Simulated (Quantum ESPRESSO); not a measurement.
# The valence band of MnSb as photoemission sees it, part 3 of 19

What would valence photoemission of MnSb look like, and what sets its shape?

Quantum ESPRESSO 7.5; DFT, PBE, plane waves, ultrasoft GBRV pseudopotentials, scalar-relativistic (the session's first sound run).

So far: The structure; The base run: self-consistent run; The base run: levels for the DOS.

The database entry behind the starting cell differs from later determinations by our own check (a about 0.5 % long), so it need not match the best structure at ambient conditions.

### 4. Projected DOS and spectra

projwfc.x splits the states by atom and shell, which the spectra need, since each shell has its own cross section.

Contents of projwfc.in:

```
&projwfc
  prefix = 'pes'
  outdir = './tmp'
  filpdos = 'pes'
  ngauss = 0
  degauss = 0.00735
  DeltaE = 0.05
  Emin = -23.85
  Emax = 24.15
/
```

The run is started by

```bash
OMP_NUM_THREADS=1 mpirun -n 4 projwfc.x -nk 4 -in projwfc.in > projwfc.out
```

The log of the run:

```text
[banner, memory and clock lines left out]
Program PROJWFC v.7.5 starts

          URL

     ./tmp/pes.save/

     IMPORTANT: XC functional enforced from input :
     Exchange-correlation= PBE
                           (   1   4   3   4   0   0   0)
     Any further DFT definition will be discarded
     Please, verify this is what you really want

     G-vector sticks info

     Check: negative core charge=   -0.000033

     negative rho (up, down):  0.000E+00 2.465E-04

     Gaussian broadening (read from input): ngauss,degauss=   0    0.007350

     Calling projwave ....

  Problem Sizes
  natomwfc =           44
  nbnd     =           44
  nkstot   =          444
  npwx     =         2512
  nkb      =           72

     Atomic states used for projection
     (read from pseudopotential files):

     state #   1: atom   1 (Sb ), wfc  1 (l=2 m= 1)
     state #   2: atom   1 (Sb ), wfc  1 (l=2 m= 2)
     state #   3: atom   1 (Sb ), wfc  1 (l=2 m= 3)
     state #   4: atom   1 (Sb ), wfc  1 (l=2 m= 4)
     state #   5: atom   1 (Sb ), wfc  1 (l=2 m= 5)
     state #   6: atom   1 (Sb ), wfc  2 (l=0 m= 1)
     state #   7: atom   1 (Sb ), wfc  3 (l=1 m= 1)
     state #   8: atom   1 (Sb ), wfc  3 (l=1 m= 2)
     state #   9: atom   1 (Sb ), wfc  3 (l=1 m= 3)
     state #  10: atom   2 (Sb ), wfc  1 (l=2 m= 1)
     state #  11: atom   2 (Sb ), wfc  1 (l=2 m= 2)
     state #  12: atom   2 (Sb ), wfc  1 (l=2 m= 3)
     state #  13: atom   2 (Sb ), wfc  1 (l=2 m= 4)
     state #  14: atom   2 (Sb ), wfc  1 (l=2 m= 5)
     state #  15: atom   2 (Sb ), wfc  2 (l=0 m= 1)
     state #  16: atom   2 (Sb ), wfc  3 (l=1 m= 1)
     state #  17: atom   2 (Sb ), wfc  3 (l=1 m= 2)
     state #  18: atom   2 (Sb ), wfc  3 (l=1 m= 3)
     state #  19: atom   3 (Mn ), wfc  1 (l=0 m= 1)
     state #  20: atom   3 (Mn ), wfc  2 (l=1 m= 1)
     state #  21: atom   3 (Mn ), wfc  2 (l=1 m= 2)
     state #  22: atom   3 (Mn ), wfc  2 (l=1 m= 3)
     state #  23: atom   3 (Mn ), wfc  3 (l=0 m= 1)
     state #  24: atom   3 (Mn ), wfc  4 (l=2 m= 1)
     state #  25: atom   3 (Mn ), wfc  4 (l=2 m= 2)
     state #  26: atom   3 (Mn ), wfc  4 (l=2 m= 3)
     state #  27: atom   3 (Mn ), wfc  4 (l=2 m= 4)
     state #  28: atom   3 (Mn ), wfc  4 (l=2 m= 5)
     state #  29: atom   3 (Mn ), wfc  5 (l=1 m= 1)
     state #  30: atom   3 (Mn ), wfc  5 (l=1 m= 2)
     state #  31: atom   3 (Mn ), wfc  5 (l=1 m= 3)
     state #  32: atom   4 (Mn ), wfc  1 (l=0 m= 1)
     state #  33: atom   4 (Mn ), wfc  2 (l=1 m= 1)
     state #  34: atom   4 (Mn ), wfc  2 (l=1 m= 2)
     state #  35: atom   4 (Mn ), wfc  2 (l=1 m= 3)
     state #  36: atom   4 (Mn ), wfc  3 (l=0 m= 1)
     state #  37: atom   4 (Mn ), wfc  4 (l=2 m= 1)
     state #  38: atom   4 (Mn ), wfc  4 (l=2 m= 2)
     state #  39: atom   4 (Mn ), wfc  4 (l=2 m= 3)
     state #  40: atom   4 (Mn ), wfc  4 (l=2 m= 4)
     state #  41: atom   4 (Mn ), wfc  4 (l=2 m= 5)
     state #  42: atom   4 (Mn ), wfc  5 (l=1 m= 1)
     state #  43: atom   4 (Mn ), wfc  5 (l=1 m= 2)
     state #  44: atom   4 (Mn ), wfc  5 (l=1 m= 3)

 k =   0.0000000000  0.0000000000  0.0000000000
==== e(   1) =   -69.04133 eV ====
     psi = 0.498*[#  19]+0.498*[#  32]+0.001*[#  23]+0.001*[#  36]
    |psi|^2 = 1.000
==== e(   2) =   -69.03453 eV ====
     psi = 0.491*[#  19]+0.491*[#  32]+0.006*[#   7]+0.006*[#  16]+0.003*[#  23]
          +0.003*[#  36]
    |psi|^2 = 1.000
==== e(   3) =   -37.87313 eV ====
     psi = 0.249*[#  21]+0.249*[#  22]+0.249*[#  34]+0.249*[#  35]
    |psi|^2 = 1.000
==== e(   4) =   -37.87313 eV ====
     psi = 0.249*[#  21]+0.249*[#  22]+0.249*[#  34]+0.249*[#  35]
    |psi|^2 = 1.000
==== e(   5) =   -37.86568 eV ====
     psi = 0.250*[#  21]+0.250*[#  22]+0.250*[#  34]+0.250*[#  35]
    |psi|^2 = 1.000
==== e(   6) =   -37.86568 eV ====
     psi = 0.250*[#  21]+0.250*[#  22]+0.250*[#  34]+0.250*[#  35]
    |psi|^2 = 1.000
==== e(   7) =   -37.64984 eV ====
     psi = 0.497*[#  20]+0.497*[#  33]+0.003*[#  29]+0.003*[#  42]
    |psi|^2 = 1.000
==== e(   8) =   -37.57044 eV ====
     psi = 0.494*[#  20]+0.494*[#  33]+0.005*[#  29]+0.005*[#  42]
    |psi|^2 = 1.000
==== e(   9) =   -16.73215 eV ====
     psi = 0.250*[#   2]+0.250*[#   3]+0.250*[#  11]+0.250*[#  12]
    |psi|^2 = 1.000
==== e(  10) =   -16.73215 eV ====
     psi = 0.250*[#   2]+0.250*[#   3]+0.250*[#  11]+0.250*[#  12]
    |psi|^2 = 1.000
==== e(  11) =   -16.71205 eV ====
     psi = 0.499*[#   1]+0.499*[#  10]+0.001*[#  29]+0.001*[#  42]
    |psi|^2 = 1.000
==== e(  12) =   -16.71029 eV ====
     psi = 0.500*[#   1]+0.500*[#  10]
    |psi|^2 = 1.000
==== e(  13) =   -16.70973 eV ====
     psi = 0.250*[#   2]+0.250*[#   3]+0.250*[#  11]+0.250*[#  12]
    |psi|^2 = 1.000
==== e(  14) =   -16.70973 eV ====
     psi = 0.250*[#   2]+0.250*[#   3]+0.250*[#  11]+0.250*[#  12]
    |psi|^2 = 1.000
==== e(  15) =   -16.69882 eV ====
     psi = 0.250*[#   4]+0.250*[#   5]+0.250*[#  13]+0.250*[#  14]
    |psi|^2 = 1.000
==== e(  16) =   -16.69882 eV ====
     psi = 0.250*[#   4]+0.250*[#   5]+0.250*[#  13]+0.250*[#  14]
    |psi|^2 = 1.000
[...]
psi = 0.249*[#   4]+0.249*[#   5]+0.249*[#  13]+0.249*[#  14]
[...]
psi = 0.249*[#   4]+0.249*[#   5]+0.249*[#  13]+0.249*[#  14]
[...]
psi = 0.251*[#   6]+0.251*[#  15]+0.245*[#  23]+0.245*[#  36]+0.002*[#  19]
          +0.002*[#  32]
[...]
psi = 0.304*[#   6]+0.304*[#  15]+0.193*[#  29]+0.193*[#  42]+0.002*[#  20]
          +0.002*[#  33]
[...]
psi = 0.303*[#   7]+0.303*[#  16]+0.121*[#  23]+0.121*[#  36]+0.074*[#  24]
          +0.074*[#  37]+0.002*[#  19]+0.002*[#  32]
[...]
psi = 0.127*[#  27]+0.127*[#  28]+0.127*[#  40]+0.127*[#  41]+0.067*[#   8]
          +0.067*[#   9]+0.067*[#  17]+0.067*[#  18]+0.055*[#  25]+0.055*[#  26]
          +0.055*[#  38]+0.055*[#  39]
[...]
psi = 0.127*[#  27]+0.127*[#  28]+0.127*[#  40]+0.127*[#  41]+0.067*[#   8]
          +0.067*[#   9]+0.067*[#  17]+0.067*[#  18]+0.055*[#  25]+0.055*[#  26]
          +0.055*[#  38]+0.055*[#  39]
[...]
psi = 0.482*[#  24]+0.482*[#  37]+0.008*[#  23]+0.008*[#  36]+0.004*[#   6]
          +0.004*[#  15]
[...]
psi = 0.176*[#  25]+0.176*[#  26]+0.176*[#  38]+0.176*[#  39]+0.070*[#  27]
          +0.070*[#  28]+0.070*[#  40]+0.070*[#  41]
[...]
psi = 0.176*[#  25]+0.176*[#  26]+0.176*[#  38]+0.176*[#  39]+0.070*[#  27]
          +0.070*[#  28]+0.070*[#  40]+0.070*[#  41]
[...]
psi = 0.426*[#  24]+0.426*[#  37]+0.053*[#   7]+0.053*[#  16]+0.021*[#  23]
[...]
+0.001*[#  43]+0.001*[#  44]
[...]
+0.003*[#  38]+0.003*[#  39]
[...]
+0.004*[#  44]
[...]
+0.004*[#  44]
[...]
+0.007*[#  41]
[...]
+0.007*[#  41]
[...]
+0.003*[#  44]
[...]
+0.003*[#  44]
[...]
k =   0.0000000000  0.0000000000  0.2153979239
[...]
psi = 0.499*[#   1]+0.499*[#  10]
[...]
psi = 0.500*[#   1]+0.500*[#  10]
[...]
+0.002*[#  24]+0.002*[#  37]+0.001*[#  20]+0.001*[#  33]
[...]
k =   0.0000000000  0.0000000000  0.2871972318
[...]
psi = 0.499*[#  20]+0.499*[#  33]
[...]
psi = 0.499*[#   1]+0.499*[#  10]
[...]
psi = 0.499*[#   1]+0.499*[#  10]
[...]
k =   0.0000000000  0.0000000000 -0.3589965398
[...]
psi = 0.499*[#  20]+0.499*[#  33]
[...]
psi = 0.499*[#  20]+0.499*[#  33]
[...]
psi = 0.499*[#   1]+0.499*[#  10]
[...]
psi = 0.499*[#   1]+0.499*[#  10]
[...]
k =   0.0000000000  0.0641500299  0.0000000000
[...]
+0.051*[#  38]+0.051*[#  39]+0.005*[#  29]+0.005*[#  42]
[...]
+0.003*[#  30]+0.003*[#  31]+0.003*[#  43]+0.003*[#  44]
[...]
k =   0.0000000000  0.0641500299  0.0717993080
[...]
+0.002*[#  19]+0.002*[#  32]+0.002*[#   7]+0.002*[#  16]
[...]
+0.050*[#  38]+0.050*[#  39]+0.005*[#  29]+0.005*[#  42]
[...]
+0.002*[#  25]+0.002*[#  26]+0.002*[#  38]+0.002*[#  39]
[...]
+0.014*[#  24]+0.014*[#  37]+0.008*[#  29]+0.008*[#  42]
[...]
k =   0.0000000000  0.0641500299  0.1435986159
[...]
+0.005*[#  43]+0.005*[#  44]+0.003*[#  19]+0.003*[#  32]
[...]
+0.001*[#  19]+0.001*[#  20]+0.001*[#  32]+0.001*[#  33]
[...]
+0.007*[#  17]+0.007*[#  18]+0.003*[#   7]+0.003*[#  16]
[...]
+0.001*[#  19]+0.001*[#  32]+0.001*[#  23]+0.001*[#  36]
[...]
+0.011*[#  29]+0.011*[#  42]+0.001*[#  24]+0.001*[#  37]
[...]
k =   0.0000000000  0.0641500299  0.2153979239
[...]
psi = 0.249*[#  21]+0.249*[#  22]+0.249*[#  34]+0.249*[#  35]
[...]
psi = 0.249*[#  21]+0.249*[#  22]+0.249*[#  34]+0.249*[#  35]
[...]
psi = 0.250*[#  21]+0.250*[#  22]+0.250*[#  34]+0.250*[#  35]
[...]
psi = 0.250*[#  21]+0.250*[#  22]+0.250*[#  34]+0.250*[#  35]
[...]
psi = 0.498*[#  20]+0.498*[#  33]
[...]
psi = 0.497*[#  20]+0.497*[#  33]+0.001*[#  29]+0.001*[#  42]
[...]
+0.004*[#  43]+0.004*[#  44]+0.003*[#  19]+0.003*[#  32]
[...]
+0.001*[#  43]+0.001*[#  44]
[...]
+0.002*[#  27]+0.002*[#  28]+0.002*[#  40]+0.002*[#  41]
[...]
+0.014*[#  38]+0.014*[#  39]+0.002*[#  24]+0.002*[#  37]
[...]
+0.003*[#  40]+0.003*[#  41]
[...]
+0.004*[#  40]+0.004*[#  41]
[...]
+0.008*[#   7]+0.008*[#  16]+0.002*[#  25]+0
[... cut ...]
[#  41]+0.081*[#  24]
[...]
+0.001*[#  24]+0.001*[#  37]
[...]
+0.006*[#  23]+0.006*[#  36]+0.006*[#  24]+0.006*[#  37]
[...]
+0.002*[#   7]+0.002*[#  16]
[...]
+0.002*[#  24]+0.002*[#  37]
[...]
+0.001*[#  20]+0.001*[#  33]
[...]
k =   0.2777777778  0.5452752542  0.2871972318
[...]
+0.002*[#   9]+0.002*[#  17]+0.002*[#  18]
[...]
psi = 0.249*[#  21]+0.249*[#  22]+0.249*[#  34]+0.249*[#  35]
[...]
psi = 0.249*[#  21]+0.249*[#  22]+0.249*[#  34]+0.249*[#  35]
[...]
psi = 0.249*[#  21]+0.249*[#  22]+0.249*[#  34]+0.249*[#  35]
[...]
psi = 0.498*[#  20]+0.498*[#  33]
[...]
psi = 0.498*[#  20]+0.498*[#  33]
[...]
+0.002*[#   5]+0.002*[#  13]+0.002*[#  14]
[...]
+0.005*[#  10]
[...]
+0.002*[#  29]+0.002*[#  36]+0.002*[#  42]
[...]
+0.002*[#  42]+0.002*[#  23]+0.002*[#  36]
[...]
+0.003*[#  41]+0.003*[#  19]+0.003*[#  32]
[...]
+0.006*[#  40]+0.006*[#  41]+0.003*[#   6]+0.003*[#  15]
[...]
+0.001*[#  32]
[...]
+0.001*[#  33]
[...]
+0.002*[#  29]+0.002*[#  42]+0.001*[#   6]+0.001*[#  15]
[...]
+0.002*[#  43]+0.002*[#  44]
[...]
+0.005*[#  28]+0.005*[#  40]+0.005*[#  41]
[...]
+0.001*[#   9]+0.001*[#  17]+0.001*[#  18]
[...]
+0.008*[#  23]+0.008*[#  36]+0.003*[#  29]+0.003*[#  42]
[...]
+0.002*[#  16]
[...]
+0.003*[#  16]
[...]
psi = 0.101*[#   7]+0.101*[#  16]+0.099*[#  25]+0.099*[#  26]+0.099*[#  38]
[...]
+0.005*[#  23]+0.005*[#  36]+0.004*[#  24]+0.004*[#  37]
    |psi|^2 = 0.972
==== e(  36) =    16.00646 eV ====
     psi = 0.136*[#   7]+0.136*[#  16]+0.084*[#  25]+0.084*[#  26]+0.084*[#  38]
[...]
+0.005*[#  23]+0.005*[#  36]+0.003*[#  24]+0.003*[#  37]
    |psi|^2 = 0.970
==== e(  37) =    18.06074 eV ====
     psi = 0.179*[#  23]+0.179*[#  36]+0.052*[#   6]+0.052*[#  15]+0.050*[#  30]
[...]
+0.003*[#  41]+0.002*[#  19]+0.002*[#  32]
    |psi|^2 = 0.902
==== e(  38) =    18.45367 eV ====
     psi = 0.141*[#  23]+0.141*[#  36]+0.070*[#  30]+0.070*[#  31]+0.070*[#  43]
[...]
+0.005*[#  38]+0.005*[#  39]+0.002*[#  19]+0.002*[#  32]
    |psi|^2 = 0.872
==== e(  39) =    18.82532 eV ====
     psi = 0.091*[#  30]+0.091*[#  31]+0.091*[#  43]+0.091*[#  44]+0.081*[#   6]
[...]
+0.001*[#  41]
    |psi|^2 = 0.841
==== e(  40) =    19.34830 eV ====
     psi = 0.122*[#  23]+0.122*[#  36]+0.071*[#   8]+0.071*[#   9]+0.071*[#  17]
[...]
+0.005*[#  40]+0.005*[#  41]+0.003*[#  25]+0.003*[#  26]+0.003*[#  38]
          +0.003*[#  39]
    |psi|^2 = 0.721
==== e(  41) =    20.18090 eV ====
     psi = 0.163*[#  29]+0.163*[#  42]+0.054*[#   8]+0.054*[#   9]+0.054*[#  17]
          +0.054*[#  18]+0.020*[#  24]+0.020*[#  37]+0.006*[#  30]+0.006*[#  31]
          +0.006*[#  43]+0.006*[#  44]+0.002*[#  23]+0.002*[#  36]+0.002*[#  27]
          +0.002*[#  28]+0.002*[#  40]+0.002*[#  41]+0.001*[#   7]+0.001*[#  16]
          +0.001*[#  25]+0.001*[#  26]+0.001*[#  38]+0.001*[#  39]
    |psi|^2 = 0.626
==== e(  42) =    20.67556 eV ====
     psi = 0.054*[#  23]+0.054*[#  36]+0.030*[#  29]+0.030*[#  42]+0.017*[#   8]
          +0.017*[#   9]+0.017*[#  17]+0.017*[#  18]+0.009*[#  30]+0.009*[#  31]
          +0.009*[#  43]+0.009*[#  44]+0.008*[#   6]+0.008*[#  15]+0.004*[#  27]
          +0.004*[#  28]+0.004*[#  40]+0.004*[#  41]+0.002*[#  24]+0.002*[#  37]
          +0.001*[#  19]+0.001*[#  25]+0.001*[#  26]+0.001*[#  32]+0.001*[#  38]
          +0.001*[#  39]
    |psi|^2 = 0.321
==== e(  43) =    21.16141 eV ====
     psi = 0.228*[#  29]+0.228*[#  42]+0.065*[#  23]+0
```

Wall time 5.4 s (4 MPI ranks of Arm Neoverse V2, shared host).

Numbers from this step:

```
zero of energy                                 : Fermi level
share of occupied states in no projected shell : 0.0034 of the occupied states in the window
DOS at the Fermi level                         : 2.235 states/eV/cell
```

The DOS has structure finer than the step of the table below, so its rows give means over 2 eV, whole bins alone (the curve runs from -30.7 to 6.58 eV). Peaks (eV: height): total -28.8: 84.5; Mn 3d -2.4: 7.08, -2.0: 5.14, 0.8: 5.97, 1.5: 4.38; Sb 5p -4.3: 1.33, -3.0: 1.45, -2.1: 1.40, -1.3: 1.44; Mn 4p -9.1: 0.818, -4.7: 0.397, -2.9: 0.708, 6.3: 1.17; Sb 5s -9.1: 2.42.

The DOS by E, zero at the Fermi level; means over each step; values in states/eV/cell:

```csv
E (eV),total,Mn 3d,Sb 5p,Mn 4p,Sb 5s,Mn 4s,Sb 4d
-28,9.08,0.00189,3.0e-4,0.00675,3.0e-5,0.00239,9.06
-26,0,0,0,0,0,0,0
-24,0,0,0,0,0,0,0
-22,0,0,0,0,0,0,0
-20,0,0,0,0,0,0,0
-18,0,0,0,0,0,0,0
-16,0,0,0,0,0,0,0
-14,0,0,0,0,0,0,0
-12,0.0972,9.9e-5,0.00187,0.0163,0.0461,0.0326,0
-10,1.58,0.0487,0.0304,0.482,0.880,0.131,3.7e-4
-8,0.328,0.0220,0.00312,0.0718,0.224,0.00609,0
-6,0.400,0.0487,0.196,0.0526,0.0105,0.0913,1.5e-4
-4,3.23,1.40,1.16,0.362,0.0669,0.222,0.00133
-2,5.33,3.53,1.21,0.434,0.0373,0.0879,0.00217
0,3.29,2.32,0.500,0.207,0.0881,0.0825,0.00152
2,3.30,2.04,0.773,0.206,0.127,0.100,0.00104
4,1.72,0.305,0.436,0.285,0.111,0.384,0.00136
```

Sums over each group's atoms; a table of it gives point samples, which can step over narrow peaks. Table of DOS of the group by E, zero at the Fermi level; values in states/eV:

```csv
E (eV),Mn3: Mn 3d,Sb1: Sb 5p,Mn3: Mn 4p,Sb1: Sb 5s,Mn3: Mn 4s,Sb1: Sb 4d
-30,0,0,0,0,0,0
-29,0.00732,0.00118,0.0263,1.1e-4,0.00960,34.7
-28,0,0,0,0,0,0
-27,0,0,0,0,0,0
-26,0,0,0,0,0,0
-25,0,0,0,0,0,0
-24,0,0,0,0,0,0
-23,0,0,0,0,0,0
-22,0,0,0,0,0,0
-21,0,0,0,0,0,0
-20,0,0,0,0,0,0
-19,0,0,0,0,0,0
-18,0,0,0,0,0,0
-17,0,0,0,0,0,0
-16,0,0,0,0,0,0
-15,0,0,0,0,0,0
-14,0,0,0,0,0,0
-13,0,0,0,0,0,0
-12,0,0,0,0,7.3e-7,0
-11,9.8e-4,0.0144,0.129,0.252,0.149,0
-10,0.0172,0.0364,0.461,0.653,0.141,2.8e-4
-9,0.188,0.0331,0.599,1.87,0.0850,6.3e-4
-8,0,0,0,0,0,0
-7,0,0,0,0,0,0
-6,5.3e-5,2.2e-4,4.0e-5,8.4e-6,1.5e-4,0
-5,0.276,1.09,0.318,0.0615,0.410,7.2e-4
-4,0.805,0.928,0.280,0.0671,0.166,9.3e-4
-3,4.07,1.40,0.612,0.0471,0.0982,0.00291
-2,4.15,1.32,0.437,0.0279,0.0960,0.00208
-1,1.30,0.596,0.235,0.0604,0.0492,0.00112
0,1.29,0.482,0.179,0.0985,0.0363,0.00103
1,4.33,0.615,0.314,0.0877,0.168,0.00250
2,1.76,0.854,0.222,0.182,0.0744,9.5e-4
3,0.798,0.559,0.153,0.0864,0.135,7.9e-4
4,0.171,0.370,0.239,0.0969,0.445,0.00135
5,0.233,0.503,0.539,0.160,0.644,0.00213
6,0.105,0.334,0.898,0.152,0.290,0.00209
```

Simulated valence spectra by photon energy, shown to 13 eV, since a deeper line would dwarf them at some energies; the 100 % can be that line's tail at the edge; this run's widths, added to any smearing of the DOS itself: Gaussian 0.45 eV, Lorentzian 0.2 eV. Intensity against binding energy, zero at the Fermi level; values in % of the maximum within 13 eV:

```csv
binding energy (eV),21.2 eV,100 eV,600 eV,1486.7 eV,9251.7 eV
-1.0,1.15,1.04,1.18,1.48,0.766
-0.5,2.64,2.40,2.64,3.22,1.75
0.0,14.8,13.6,14.6,17.5,9.98
0.5,26.6,24.3,26.1,31.4,17.7
1.0,34.9,30.3,33.0,40.6,22.2
1.5,50.6,42.8,46.7,57.8,30.5
2.0,79.6,75.7,77.6,83.0,34.2
2.5,99.4,99.3,99.4,99.5,35.5
3.0,79.0,74.4,76.9,83.9,36.1
3.5,54.4,45.9,50.6,63.8,35.0
4.0,33.2,22.5,28.6,45.7,32.6
4.5,25.1,11.9,19.6,41.0,35.0
5.0,19.2,7.42,14.5,34.4,30.9
5.5,8.23,3.33,6.51,15.3,13.7
6.0,1.95,1.08,1.78,3.62,3.04
6.5,0.910,0.629,0.993,1.87,1.58
7.0,0.632,0.479,0.815,1.61,1.53
7.5,0.502,0.411,0.812,1.79,2.05
8.0,0.487,0.447,1.14,2.98,4.23
8.5,1.18,1.38,4.90,15.0,25.4
9.0,3.59,4.36,16.8,52.8,91.4
9.5,2.92,3.18,14.7,47.3,80.9
10.0,1.75,1.54,8.65,28.4,47.4
10.5,1.14,0.905,5.58,18.5,30.0
11.0,0.654,0.579,3.66,12.1,19.2
11.5,-,0.297,1.64,5.20,7.86
12.0,-,0.148,0.586,1.56,1.80
12.5,-,0.119,0.439,1.06,0.944
```

Maxima picked by a test of local sharpness, so broad peaks and shoulders can be missing; peaks within 0.45 eV of a curve's cut are left out. Valence peaks, by row:

```csv
photon energy (eV),binding energy (eV),height (% of the maximum within 13 eV),main shell,its share (%)
21.2,2.446,100,Mn 3d,81.96
100,28.85,229.8,Sb 4d,99.94
100,9.096,4.603,Mn 3d,61.44
100,2.446,100,Mn 3d,99.19
600,28.85,2468,Sb 4d,99.99
600,9.146,18.32,Sb 5s,76.06
600,2.446,100,Mn 3d,90.31
1487,28.85,5549,Sb 4d,99.99
1487,9.196,57.87,Sb 5s,88.8
1487,2.446,100,Mn 3d,65.64
9252,28.85,1048,Sb 4d,99.98
9252,9.146,100,Sb 5s,97.24
9252,4.646,35.23,Sb 5p,71.65
9252,2.946,36.21,Sb 5p,80.57
```

(Part 3 of 19 ends here.)

[Logs are printed without paths, hosts, clocks, repeated set-up lines and the standing remarks that a program may print on its own settings, such as how far it seeks lower states.]

[Hosts, paths, dates, database ids (printed as entryN), source tags and the programs' standing remarks are cut or masked in the printed files.]

[Maps of the electrostatic potential energy from the unnamed code leave out the sawtooth potential of an applied field or a dipole correction, so their vacuum need not be flat; work functions include it.]

[Peak lists hold at most the 14 tallest peaks of each spectrum; further lines can be left out.]
